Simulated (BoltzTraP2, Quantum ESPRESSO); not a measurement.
**Carriers in BN**

Wanted: the gap, valleys, effective masses and constant-relaxation-time transport of BN.

Method: DFT PBEsol, scalar-relativistic, plane waves, PseudoDojo norm-conserving pseudopotentials, in Quantum ESPRESSO 7.5.

The database entry behind the starting cell differs from later determinations by our own check (about 0.3 % short, minor phase), so it need not match the best structure at ambient conditions.

## Step 1: Starting point

It takes space group P6_3/mmc (No. 194, hexagonal). The conventional cell has a = 2.498 Å, b = 2.498 Å, c = 6.636 Å, α = 90.00°, β = 90.00°, γ = 120.00°. Nearest to B lie 3 N at 1.44 Å. N has 3 B at 1.44 Å nearest. Farther neighbours and most contacts between anions are not listed.

Coordinates:

```cif
data_structure
_symmetry_space_group_name_H-M 'P 1'
_symmetry_Int_Tables_number 1
_cell_length_a 2.4982
_cell_length_b 2.4982
_cell_length_c 6.6357
_cell_angle_alpha 90.000
_cell_angle_beta 90.000
_cell_angle_gamma 120.000
_cell_volume 35.87
loop_
_atom_site_label
_atom_site_type_symbol
_atom_site_fract_x
_atom_site_fract_y
_atom_site_fract_z
_atom_site_occupancy
B1 B 0.33333 0.66667 0.25000 1
B2 B 0.66667 0.33333 0.75000 1
N3 N 0.33333 0.66667 0.75000 1
N4 N 0.66667 0.33333 0.25000 1
```

## Step 2: A first look on a coarse mesh

A cheap first run: it tells metal from semiconductor and sets the mesh and the occupations of what follows.

Contents of probe.in:

```
 &control
    calculation='scf',
    prefix='x',
    outdir='./tmp',
    pseudo_dir='./pseudo',
    tprnfor=.true.,
    tstress=.true.,
    verbosity='high',
 /
 &system
    ibrav=0,
    nat=4,
    ntyp=2,
    ecutwfc=84.0,
    occupations='smearing',
    smearing='gaussian',
    degauss=0.01,
 /
 &electrons
    conv_thr=1.0d-07,
    mixing_beta=0.7,
    electron_maxstep=100,
 /
ATOMIC_SPECIES
 B      10.8100  B.upf
 N      14.0070  N.upf
CELL_PARAMETERS angstrom
     2.498240000    0.000000000    0.000000000
    -1.249120000    2.163539000    0.000000000
     0.000000000    0.000000000    6.635700000
ATOMIC_POSITIONS crystal
 B      0.333333000   0.666667000   0.250000000
 B      0.666667000   0.333333000   0.750000000
 N      0.333333000   0.666667000   0.750000000
 N      0.666667000   0.333333000   0.250000000
K_POINTS automatic
 9 9 4 0 0 0
```

Command:

```console
$ OMP_NUM_THREADS=1 mpirun -n 8 pw.x -nk 8 -in probe.in > probe.out
```

Output:

```text
Program PWSCF v.7.5

     This program is part of the open-source Quantum ESPRESSO suite
     for quantum simulation of materials; please cite
         "P. Giannozzi et al., J. Phys.:Condens. Matter 21 395502 (2009);
         "P. Giannozzi et al., J. Phys.:Condens. Matter 29 465901 (2017);
         "P. Giannozzi et al., J. Chem. Phys. 152 154105 (2020);
     in publications or presentations arising from this work. More details at

     Message from routine setup:
     using ibrav=0 with symmetry is DISCOURAGED, use correct ibrav instead

     G-vector sticks info
     --------------------
     sticks:   dense  smooth     PW     G-vecs:    dense   smooth      PW
     Sum         511     511    163                25183    25183    4199

     Using Slab Decomposition

     bravais-lattice index     =            0
     lattice parameter (alat)  =       4.7210  a.u.
     unit-cell volume          =     242.0373 (a.u.)^3
     number of atoms/cell      =            4
     number of atomic types    =            2
     number of electrons       =        16.00
     number of Kohn-Sham states=           12
     kinetic-energy cutoff     =      84.0000  Ry
     charge density cutoff     =     336.0000  Ry
     scf convergence threshold =      1.0E-07
     mixing beta               =       0.7000
     number of iterations used =            8  plain     mixing
     Exchange-correlation= PBESOL
                           (   1   4  10   8   0   0   0)

     celldm(1)=   4.720989  celldm(2)=   0.000000  celldm(3)=   0.000000
     celldm(4)=   0.000000  celldm(5)=   0.000000  celldm(6)=   0.000000

     crystal axes: (cart. coord. in units of alat)
               a(1) = (   1.000000   0.000000   0.000000 )
               a(2) = (  -0.500000   0.866025   0.000000 )
               a(3) = (   0.000000   0.000000   2.656150 )

     reciprocal axes: (cart. coord. in units 2 pi/alat)
               b(1) = (  1.000000  0.577350 -0.000000 )
               b(2) = (  0.000000  1.154701  0.000000 )
               b(3) = (  0.000000 -0.000000  0.376485 )

     PseudoPot. # 1 for B  read from file:
     ./pseudo/B.upf
     Pseudo is Norm-conserving + core correction, Zval =  3.0
     Using radial grid of 1534 points,  4 beta functions with:
                l(1) =   0
                l(2) =   0
                l(3) =   1
                l(4) =   1

     PseudoPot. # 2 for N  read from file:
     ./pseudo/N.upf
     Pseudo is Norm-conserving + core correction, Zval =  5.0
     Using radial grid of 1058 points,  4 beta functions with:
                l(1) =   0
                l(2) =   0
                l(3) =   1
                l(4) =   1

     atomic species   valence    mass     pseudopotential
     B                 3.00    10.81000     B ( 1.00)
     N                 5.00    14.00700     N ( 1.00)

     24 Sym. Ops., with inversion, found (12 have fractional translation)

                                    s                        frac. trans.

      isym =  1     identity

 cryst.   s( 1) = (     1          0          0      )
                  (     0          1          0      )
                  (     0          0          1      )

 cart.    s( 1) = (  1.0000000  0.0000000  0.0000000 )
                  (  0.0000000  1.0000000  0.0000000 )
                  (  0.0000000  0.0000000  1.0000000 )

      isym =  2     180 deg rotation - cart. axis [0,0,1]

 cryst.   s( 2) = (    -1          0          0      )    f =(  0.0000000 )
                  (     0         -1          0      )       (  0.0000000 )
                  (     0          0          1      )       ( -0.5000000 )

 cart.    s( 2) = ( -1.0000000  0.0000000  0.0000000 )    f =(  0.0000000 )
                  (  0.0000000 -1.0000000  0.0000000 )       (  0.0000000 )
                  (  0.0000000  0.0000000  1.0000000 )       ( -1.3280750 )

      isym =  3     180 deg rotation - cart. axis [0,1,0]

 cryst.   s( 3) = (    -1          0          0      )    f =(  0.0000010 )
                  (     1          1          0      )       (  0.0000000 )
                  (     0          0         -1      )       (  0.5000000 )

 cart.    s( 3) = ( -1.0000000  0.0000000  0.0000000 )    f =(  0.0000010 )
                  (  0.0000000  1.0000000  0.0000000 )       (  0.0000000 )
                  (  0.0000000  0.0000000 -1.0000000 )       (  1.3280750 )

      isym =  4     180 deg rotation - cart. axis [1,0,0]

 cryst.   s( 4) = (     1          0          0      )
                  (    -1         -1          0      )
                  (     0          0         -1      )

 cart.    s( 4) = (  1.0000000  0.0000000  0.0000000 )
                  (  0.0000000 -1.0000000  0.0000000 )
                  (  0.0000000  0.0000000 -1.0000000 )

      isym =  5      60 deg rotation - cryst. axis [0,0,1]

 cryst.   s( 5) = (     1          1          0      )    f =(  0.0000010 )
                  (    -1          0          0      )       (  0.0000000 )
                  (     0          0          1      )       ( -0.5000000 )

 cart.    s( 5) = (  0.5000000 -0.8660255  0.0000000 )    f =(  0.0000010 )
                  (  0.8660253  0.5000000  0.0000000 )       (  0.0000000 )
                  (  0.0000000  0.0000000  1.0000000 )       ( -1.3280750 )

      isym =  6      60 deg rotation - cryst. axis [0,0,-1]

 cryst.   s( 6) = (     0         -1          0      )    f =(  0.0000000 )
                  (     1          1          0      )       ( -0.0000010 )
                  (     0          0          1      )       ( -0.5000000 )

 cart.    s( 6) = (  0.5000000  0.8660255  0.0000000 )    f =(  0.0000005 )
                  ( -0.8660253  0.5000000  0.0000000 )       ( -0.0000009 )
                  (  0.0000000  0.0000000  1.0000000 )       ( -1.3280750 )

      isym =  7     120 deg rotation - cryst. axis [0,0,1]

 cryst.   s( 7) = (     0          1          0      )
                  (    -1         -1          0      )
                  (     0          0          1      )

 cart.    s( 7) = ( -0.5000000 -0.8660255  0.0000000 )
                  (  0.8660253 -0.5000000  0.0000000 )
                  (  0.0000000  0.0000000  1.0000000 )

      isym =  8     120 deg rotation - cryst. axis [0,0,-1]

 cryst.   s( 8) = (    -1         -1          0      )
                  (     1          0          0      )
                  (     0          0          1      )

 cart.    s( 8) = ( -0.5000000  0.8660255  0.0000000 )
                  ( -0.8660253 -0.5000000  0.0000000 )
                  (  0.0000000  0.0000000  1.0000000 )

[...]
k = 0.1111 0.4491 0.0000 (  3154 PWs)   bands (ev):

[...]
k = 0.1111 0.4491 0.0941 (  3157 PWs)   bands (ev):

[...]
k = 0.1111 0.4491-0.1882 (  3150 PWs)   bands (ev):

[...]
k = 0.1111 0.5774 0.0000 (  3148 PWs)   bands (ev):

[...]
k = 0.1111 0.5774 0.0941 (  3153 PWs)   bands (ev):

[...]
k = 0.1111 0.5774-0.1882 (  3164 PWs)   bands (ev):

[...]
k = 0.2222 0.3849 0.0000 (  3135 PWs)   bands (ev):

[...]
k = 0.2222 0.3849 0.0941 (  3151 PWs)   bands (ev):

[...]
occupation numbers
[...]
k = 0.2222 0.3849-0.1882 (  3164 PWs)   bands (ev):

[...]
occupation numbers
[...]
k = 0.2222 0.5132 0.0000 (  3151 PWs)   bands (ev):

[...]
occupation numbers
[...]
k = 0.2222 0.5132 0.0941 (  3142 PWs)   bands (ev):

[...]
occupation numbers
[...]
k = 0.2222 0.5132-0.1882 (  3156 PWs)   bands (ev):

    -9.5362  -9.5362  -3.4855  -3.4855  -1.4092  -1.4092   4.1374   4.1374
     9.7008   9.7008  16.9215  16.9215

     occupation numbers
     1.0000   1.0000   1.0000   1.0000   1.0000   1.0000   1.0000   1.0000
     0.0000   0.0000   0.0000   0.0000

          k = 0.3333 0.5774 0.0000 (  3171 PWs)   bands (ev):

    -9.1914  -9.1914  -3.3654  -3.2002  -2.4320  -2.4320   4.6145   4.6145
     9.5411   9.5412  15.2866  17.8756

     occupation numbers
     1.0000   1.0000   1.0000   1.0000   1.0000   1.0000   1.0000   1.0000
     0.0000   0.0000   0.0000   0.0000

          k = 0.3333 0.5774 0.0941 (  3153 PWs)   bands (ev):

    -9.1912  -9.1912  -3.3417  -3.2249  -2.4357  -2.4357   4.6560   4.6560
     9.4280   9.4281  15.6100  18.2018

     occupation numbers
     1.0000   1.0000   1.0000   1.0000   1.0000   1.0000   1.0000   1.0000
     0.0000   0.0000   0.0000   0.0000

          k = 0.3333 0.5774-0.1882 (  3150 PWs)   bands (ev):

    -9.1910  -9.1910  -3.2839  -3.2839  -2.4394  -2.4394   4.6986   4.6986
     9.3166   9.3166  16.5213  18.5712

     occupation numbers
     1.0000   1.0000   1.0000   1.0000   1.0000   1.0000   1.0000   1.0000
     0.0000   0.0000   0.0000   0.0000

     the Fermi energy is     7.0386 ev

!    total energy              =     -53.47873928 Ry
     estimated scf accuracy    <       0.00000007 Ry
     smearing contrib. (-TS)   =      -0.00000000 Ry
     internal energy E=F+TS    =     -53.47873928 Ry

     The total energy is F=E-TS. E is the sum of the following terms:
     one-electron contribution =     -15.82465186 Ry
     hartree contribution      =      16.27128463 Ry
     xc contribution           =     -17.18110637 Ry
     ewald contribution        =     -36.74426568 Ry

     convergence has been achieved in   7 iterations

     Forces acting on atoms (cartesian axes, Ry/au):

     atom    1 type  1   force =    -0.00000000    0.00000000    0.00000000
     atom    2 type  1   force =    -0.00000000   -0.00000000    0.00000000
     atom    3 type  2   force =    -0.00000000   -0.00000000    0.00000000
     atom    4 type  2   force =    -0.00000000   -0.00000000   -0.00000000
     The non-local contrib.  to forces
     atom    1 type  1   force =     0.00000000   -0.00000000    0.00000000
     atom    2 type  1   force =     0.00000000   -0.00000000    0.00000000
     atom    3 type  2   force =    -0.00000000    0.00000000    0.00000000
     atom    4 type  2   force =     0.00000000   -0.00000000    0.00000000
     The ionic contribution  to forces
     atom    1 type  1   force =     0.00001559   -0.00001010   -0.00000000
     atom    2 type  1   force =    -0.00001559    0.00001010    0.00000000
     atom    3 type  2   force =     0.00001560   -0.00001011    0.00000000
     atom    4 type  2   force =    -0.00001560    0.00001011    0.00000000
     The local contribution  to forces
     atom    1 type  1   force =    -0.00000218    0.00000189    0.00000152
     atom    2 type  1   force =     0.00000653   -0.00000441    0.00000152
     atom    3 type  2   force =     0.00001641   -0.00000914   -0.00000855
     atom    4 type  2   force =    -0.00004922    0.00002808   -0.00000855
     The core correction contribution to forces
[...]
The Hubbard contrib.    to forces
     atom    1 type  1   force =     0.00000000    0.00000000    0.00000000
     atom    2 type  1   force =     0.00000000    0.00000000    0.00000000
     atom    3 type  2   force =     0.00000000    0.00000000    0.00000000
     atom    4 type  2   force =     0.00000000    0.00000000    0.00000000
     The SCF correction term to forces
     atom    1 type  1   force =    -0.00000000    0.00000000    0.00000000
     atom    2 type  1   force =     0.00000000   -0.00000000    0.00000000
     atom    3 type  2   force =    -0.00000000    0.00000000    0.00000000
     atom    4 type  2   force =     0.00000000   -0.00000000    0.00000000

     Total force =     0.000000     Total SCF correction =     0.000000

     Computing stress (Cartesian axis) and pressure

          total   stress  (Ry/bohr**3)                   (kbar)     P=       24.92
   0.00022524   0.00000000   0.00000000           33.13        0.00        0.00
  -0.00000000   0.00022524   0.00000000           -0.00       33.13        0.00
   0.00000000   0.00000000   0.00005770            0.00        0.00        8.49

     kinetic stress (kbar)  14718.39     -0.00      0.00
                               -0.00  14718.40      0.00
                                0.00      0.00  16018.70

     local   stress (kbar) -18599.71     -0.02     -0.00
                               -0.02 -18599.73      0.00
                               -0.00      0.00  20805.89

     nonloc. stress (kbar)  -2437.80     -0.00     -0.00
                               -0.00  -2437.80      0.00
                               -0.00      0.00  -2362.41

     hartree stress (kbar)   7399.27     -0.00      0.00
                               -0.00   7399.27     -0.00
                                0.00     -0.00  -4909.20

     exc-cor stress (kbar)  -1468.18      0.00     -0.00
                                0.00  -1468.18      0.00
                               -0.00      0.00  -1505.28

     corecor stress (kbar)  -1631.55     -0.00      0.00
                               -0.00  -1631.55     -0.00
                                0.00     -0.00  -1601.39

     ewald   stress (kbar)   2052.70      0.04     -0.00
                                0.04   2052.75      0.00
                               -0.00      0.00 -26437.83

     hubbard stress (kbar)      0.00      0.00      0.00
                                0.00      0.00      0.00
                                0.00      0.00      0.00

     DFT-D   stress (kbar)      0.00      0.00      0.00
[...]
XDM     stress (kbar)      0.00      0.00      0.00
[...]
dft-nl  stress (kbar)      0.00      0.00      0.00
                                0.00      0.00      0.00
                                0.00      0.00      0.00

     TS-vdW  stress (kbar)      0.00      0.00      0.00
                                0.00      0.00      0.00
                                0.00      0.00      0.00

     MDB     stress (kbar)      0.00      0.00      0.00
                                0.00      0.00      0.00
                                0.00      0.00      0.00

     3D-RISM stress (kbar)      0.00      0.00      0.00
                                0.00      0.00      0.00
                                0.00      0.00      0.00

     Writing all to output data dir ./tmp/x.save/ :
     XML data file, charge density, pseudopotentials, collected wavefunctions

   JOB DONE.
```

Elapsed: 3.3 s, on 8 MPI ranks of Intel Xeon 6975P-C (Granite Rapids), shared host; peak memory 0.08 GiB.

This step gave:

- free energy: -727.6153 eV
- energy per atom: -181.9038 eV
- volume per atom: 8.967 Å³
- pressure: 2.492 GPa
- gap on the ground-state mesh: 4.335 eV

The cell starts compressed (2.5 GPa), and the mesh shows a gap of 4.33 eV.

[end of part 1 of 4]

[Launcher and loader lines and one remark on files are left out of these logs.]

[Logs are printed without paths, hosts, clocks, repeated set-up lines and the standing remarks that a program may print on its own settings, such as how far it seeks lower states.]

[Hosts, paths, dates, database ids (printed as entryN), source tags and the programs' standing remarks are cut or masked in the printed files.]
